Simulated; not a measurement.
# GaN (P6_3mc): V_N, q = +1, part 2 of 2

One charge state (+1) of a vacancy in GaN (P6_3mc), run in a cell of 32 host atoms with 1 N taken out.

Plane-wave PAW DFT, r2SCAN; relaxation and single points of a defect supercell at fixed charge in a uniform background.

So far: The structure; Relaxation, r2SCAN.

### 3. Single point

Level of this step: plane-wave PAW DFT, r2SCAN; single point of a charged defect supercell on the structure relaxed with r2SCAN; PAW set soft_1.

This run also reports how far each state near the gap is spread.

qp1.point/input.yaml

```yaml
crystal:
  checkpoint: "../qp1.relax.run"
  host: checkpoint
total_charge: 1
basis:
  ecutwfc: 500
  xc_grid: 2
hamiltonian:
  xc: r2scan
  pseudopotentials: { kind: paw, paw: { folder: soft_1 } }
kpoints:
  mp_grid: { grid: [2, 2, 2], shift: [0.5, 0.5, 0.5] }
scf:
  occupations: { method: fermi_dirac, width: 0.01 }
  max_iter: 60
output:
  forces: true
  eigenvalues: true
  charged_corrections:
    epsilon: [5.83, 5.83, 6.02]
    static_epsilon: [10.1, 10.1, 11.19]
    defect_position: [0.333333, 0.666667, 0.437947]
  eigenstates: { localisation: true }
  populations: true
  band_densities: [{ bands: [v1, v1] }, { bands: [c1, c1] }]
  write_density: true
  write_potential: true
  volumetric_format: npy
checkpoint:
  read: "../qp1.relax.run"
  write: "../qp1.point.run"
  compress: false
  write_wavefunctions: false
  write_every: 100000
```

Started as:

```
> dft run input.yaml --threads 4 --pin off --max-ram 7536MiB --backend cpu --events-out ev --progress --plain --runs-dir out
```

Numbers of over 12 decimals in the logs are rounded to 6 here.

Log:

```text
[...]
crystal.checkpoint: the structure is that of <dir>, a `relax` run, at its step 6: its result, under r2scan at a charge of 1 e; 31 atoms read, 0 with a starting moment; crystal.structure_sha256 for this input is
[...]
Crystal: 31 atoms, lattice volume = 363.931 Å³
Basis set: ecut = 500 eV, 9211 PW (Γ), exchange–correlation on 96×96×160 points (8 copies of the dense FFT grid, shifted against one another)
Bands: 172, of which v1, the nominal top of the filled ones, is band 141 counted from 1 (140 counted from 0)
Symmetry: 1 space group operations
[...]
k-points: 4 of 8 (time reversal used)
[...]
Stability of the state it starts from, as read at its close in the unpolarized treatment: not read negative (Ritz values of 1 − χ₀K, real part plus size of imaginary part, from 1.1 to 1.2, by its mixing steps under no symmetry)
[...]
SCF iter   2: F=-66445.179591 eV  HF=-66445.179591 eV  |F-HF|=3.23e-9  |Δ(HF+E_count)|=   5.57e-9  Δρ=1.22e-6  dr2=3.70e-9  dr2_τ=6.93e-11  ethr=2.99e-12  ⟨swp⟩=6.0  Hψ=3462  notcnv=0
SCF 1 converged in 2 iterations: F = -66445.179591 eV  dr2 = 3.70e-9
[...]
SCF converged after 2 iterations
Free energy (F): -66445.179591 eV
[...]
Internal energy: -66445.179591 eV  (E = F + TS)
E sigma→0 (E₀):  -66445.179591 eV
Fermi energy:    10.549184 eV
[...]
--- Forces (eV/Å), atoms counted from 1 ---
  atom   1  Ga    -0.00041320     0.00598341    -0.00043749
  atom   2  Ga    -0.00382691    -0.00628436    -0.00329476
  [... 1 atom left out ...]
  atom   4  N     -0.00023884     0.00771790     0.01078835
  [... 3 atoms left out ...]
  atom   8  N      0.00154937     0.01007887    -0.01016536
  atom   9  Ga     0.00138693     0.00565478    -0.00891634
  atom  10  Ga    -0.00988131    -0.00846804    -0.00274593
  [... 4 atoms left out ...]
  atom  15  N      0.00063238     0.00313984    -0.00005746
  [... 2 atoms left out ...]
  atom  18  N     -0.00042104    -0.00630490     0.00378732
  [... 6 atoms left out ...]
  atom  25  Ga     0.00576373    -0.00448891     0.00411002
  atom  26  N     -0.00586688    -0.00572729    -0.00056045
  [... 4 atoms left out ...]
  atom  31  N      0.00327196     0.00439705     0.00240040
  max |Σ_I F_I| component: 3.32e-3 eV/Å
[...]
F Makov-Payne    = n/a  (the rows are of the electrons' constant alone; dft place-levels tells what screens the charge)
[...]
--- Band table (eV) ---
[...]
[... further k-points left out ...]
--- Löwdin populations: 31 sites ---
  site symbol       q [e]
     0     Ga     12.1215
     1     Ga     12.2883
  [... 1 atom left out ...]
     3      N      5.7918
  [... 3 atoms left out ...]
     7      N      5.7906
     8     Ga     12.2398
     9     Ga     12.3121
  [... 4 atoms left out ...]
    14      N      5.7904
  [... 2 atoms left out ...]
    17      N      5.7862
  [... 6 atoms left out ...]
    24     Ga     12.2878
    25      N      5.7770
  [... 4 atoms left out ...]
    30      N      5.7907
  spilling = 0.001668 (of n_electrons = 282.000000)
--- Band densities, each state counted as filled ---
  window                                       electrons  max residual (eV)  cut levels
  bands: [v1, v1]                               2.000000             1.9e-9           0
  bands: [c1, c1]                               2.000000             4.4e-5           0
```

Elapsed: 8.9 s, on 4 threads of Intel Xeon at 2.60GHz (Ice Lake), shared host; peak memory 1.8 GiB.

From eigenstates.tsv, first k-point; energies on the run's zero. The participation number counts the atoms that a state is spread over, of 31; bands count from 0.

| spin | band | energy (eV) | occupation | participation | largest share on | share |
| --- | --- | --- | --- | --- | --- | --- |
| both | 135 | 8.025 | 2.00 | 12.4 | N14 | 0.21 |
| both | 136 | 8.059 | 2.00 | 17.7 | N19 | 0.10 |
| both | 137 | 8.126 | 2.00 | 18.1 | N30 | 0.09 |
| both | 138 | 8.509 | 2.00 | 16.9 | N22 | 0.11 |
| both | 139 | 8.537 | 2.00 | 19.0 | N23 | 0.09 |
| both | 140 | 9.252 | 2.00 | 12.0 | Ga10 | 0.15 |
| both | 141 | 11.846 | 0.00 | 6.8 | Ga25 | 0.26 |
| both | 142 | 12.632 | 0.00 | 7.3 | Ga10 | 0.28 |
| both | 143 | 12.713 | 0.00 | 8.8 | Ga9 | 0.28 |
| both | 144 | 14.277 | 0.00 | 29.0 | N14 | 0.06 |
| both | 145 | 14.822 | 0.00 | 28.9 | Ga25 | 0.05 |

Under r2SCAN at the first k-point of a 2×2×2 shifted mesh, the highest filled state is spread over 12 of 31 atoms, and the lowest empty one, 2.59 eV above it, is spread over 7 of 31 atoms.

Löwdin populations of the atoms near the centre, and their excess over far atoms of the same element, which can also hold differences between inequivalent host sites (the log counts sites from 0):

| atom | distance from the centre (Å) | electrons | excess |
| --- | --- | --- | --- |
| Ga10 | 1.94 | 12.312 | 0.187 |
| Ga2 | 1.96 | 12.288 | 0.163 |
| Ga25 | 1.99 | 12.288 | 0.163 |
| Ga9 | 2.04 | 12.240 | 0.115 |
| N8 | 3.16 | 5.791 | -0.011 |
| N4 | 3.16 | 5.792 | -0.010 |
| N15 | 3.16 | 5.790 | -0.011 |
| N18 | 3.16 | 5.786 | -0.016 |

Smooth density of the highest filled band in the ac plane at fractional y = 0.667, through the centre, with atoms of Ga and N within 0.45 Å of it.

Ten steps, logarithmic in the rise over the least value, from '_' (0.000 Å⁻³) to '@' (0.065 Å⁻³), each cell a mean:
```
==::::==**##**##**--::::==##@@%%%%**
==::::==##@@%%%%**--..::++%%@@@@@@##
--....--++++==++==::__..--**######++
..____........::..______..--====--::
....______::....________....::::....
----::..::++**--::::::::..::**##==::
++++==--::--==----++++==::..==**==--
++**++==::::::::==++**==::____....--
==++==::..____..::====--::______..::
::::::----======----::..__________..
::--++****####******==--....____....
--++##%%%%%%%%%%%%##**++------::----
==**##%%@@@@@@@@%%%%##++++####**##++
==++##%%@@@@@@@@%%##**++++##@@%%%%**
--==**##%%%%%%%%%%##++==--++++==**==
..::==**##%%%%%%##++==::....__..::::
....::==********++--..______....__..
----::..--**##++--::--::..::++**--..
++++==--..**##==::==++==::..--++----
++++==----==++====++++==::______..--
------::::------::----::..________::
....______......______..__________..
....______..__....______....::::....
--::..::----::----::::..::==++++====
```
Columns run along a (6.4 Å), rows up along c (10.4 Å). Atoms in or near the plane, at fractional coordinates: Ga at (0.34, 0.24), Ga at (0.34, 0.75), N at (0.34, 0.94), Ga at (0.83, 0.25), N at (0.84, 0.44), Ga at (0.84, 0.75), N at (0.84, 0.94).

Smooth density of the lowest empty band in the ac plane at fractional y = 0.667, through the centre, with atoms of Ga and N within 0.45 Å of it.

Ten even steps from '0' (-2.80 × 1e-2 Å⁻³) to '9' (7.62 × 1e-2 Å⁻³), each cell a mean:
```
222223332222223332
222223332222234432
222222222222223332
222222222222222222
222222222222222222
222222222222222222
222222222222222222
222222222222222222
222222332222222222
233333333333222222
334443345543322222
345543346764333333
345443345764347764
334443345554359884
334455555443334343
234579986433222222
233589997432222222
223452045322222222
222233333222222222
222223322222222222
222222222222222222
222222222222222222
222222222222222222
222222222222222222
```
Columns run along a (6.4 Å), rows up along c (10.4 Å). Atoms in or near the plane, at fractional coordinates: Ga at (0.34, 0.24), Ga at (0.34, 0.75), N at (0.34, 0.94), Ga at (0.83, 0.25), N at (0.84, 0.44), Ga at (0.84, 0.75), N at (0.84, 0.94).

Valence density in the ac plane at fractional y = 0.667, through the centre, with atoms of Ga and N within 0.45 Å of it. It is the smooth field of the valence electrons, not physical close to the nuclei.

Ten steps, logarithmic in the rise over the least value, from '0' (0 e/Å³) to '9' (30 e/Å³), each cell a mean:
```
111134542111134542
100135542100135542
000123431000124431
000012221000012221
000024531000024531
100148972100148972
111137862111137862
111112221111112321
011000000011000000
000000000000000000
000000000000000000
111000000011112221
111000000011134542
100000000000135542
000000000000124431
000000100000012221
000013421000024531
101138962101148972
111138962111137862
111113421111112321
011000000011000000
000000000000000000
000000000000000000
111112221111112221
```
Columns run along a (6.4 Å), rows up along c (10.4 Å). Atoms in or near the plane, at fractional coordinates: Ga at (0.34, 0.24), Ga at (0.34, 0.75), N at (0.34, 0.94), Ga at (0.83, 0.25), N at (0.84, 0.44), Ga at (0.84, 0.75), N at (0.84, 0.94).

From the caveats of place-levels on the r2SCAN run of this state at a 2×2×2 shifted mesh, each cut to its opening words:

- charge +1: it parts from the run at its places by a charge that spreads by about 1.2 Å along one vector (1 Å or more is wide), by its potential at epsilon [5.83, 5.83, [...]

### 4. Summary of results

| Property | Result |
| --- | --- |
| charge | +1 |
| total moment | none, the run has no spin polarisation |
| energy gained in the first finished relaxation of this state as set up | 0.81 eV, from the randomly displaced start |
| largest displacement from the ideal sites | 0.09 Å |
| atoms nearest to the centre | Ga 1.94, Ga 1.96, Ga 1.99, Ga 2.04, N 3.16, N 3.16, N 3.16, N 3.16, N 3.17, N 3.17, N 3.17, N 3.17, N 3.18 Å |
| highest filled state at the first k-point | spread over 12 of 31 atoms |
| lowest empty state at the first k-point | 2.59 eV above it, spread over 7 of 31 atoms |

What this shows: At charge +1 the cell relaxes by 0.81 eV from its start (a figure that depends in part on that start) in its first finished relaxation; after the last one (r2SCAN) atoms stand up to 0.09 Å from the ideal sites; at the first k-point the highest filled state is spread over 12 of 31 atoms and the lowest empty one lies 2.59 eV above it. place-levels (r2SCAN) holds charge +1 at 0 μB, and puts (+2/+1) at -0.35 eV and (+1/0) at 2.40 eV above the valence top, with a gap of 2.35 eV. The energy fell by 0.809 eV from the randomly displaced start; against the sites as typed, Ga9 ends farthest off, by 0.09 Å, once the mean shift is taken out. Against a neutral run at the same places, place-levels reads the difference in charge as wide (1.23 Å where it is widest against the cell, wide from 0.95 Å); the carrier so read can be that of either run. What this leaves open: the images are only 6.4 Å apart; r2SCAN makes the gap too small and tends to spread out bound carriers.

[Logs are printed without paths, hosts, clocks, repeated set-up lines and the standing remarks that a program may print on its own settings, such as how far it seeks lower states.]

[Hosts, paths, dates, database ids (printed as entryN), source tags and the programs' standing remarks are cut or masked in the printed files.]

[A defect's name tells the site on which it was built; relaxed atoms can leave that site.]

[For some hosts the program warned that the k-mesh of the response run may be too coarse for force constants and the static dielectric constant; such warnings are not shown here.]
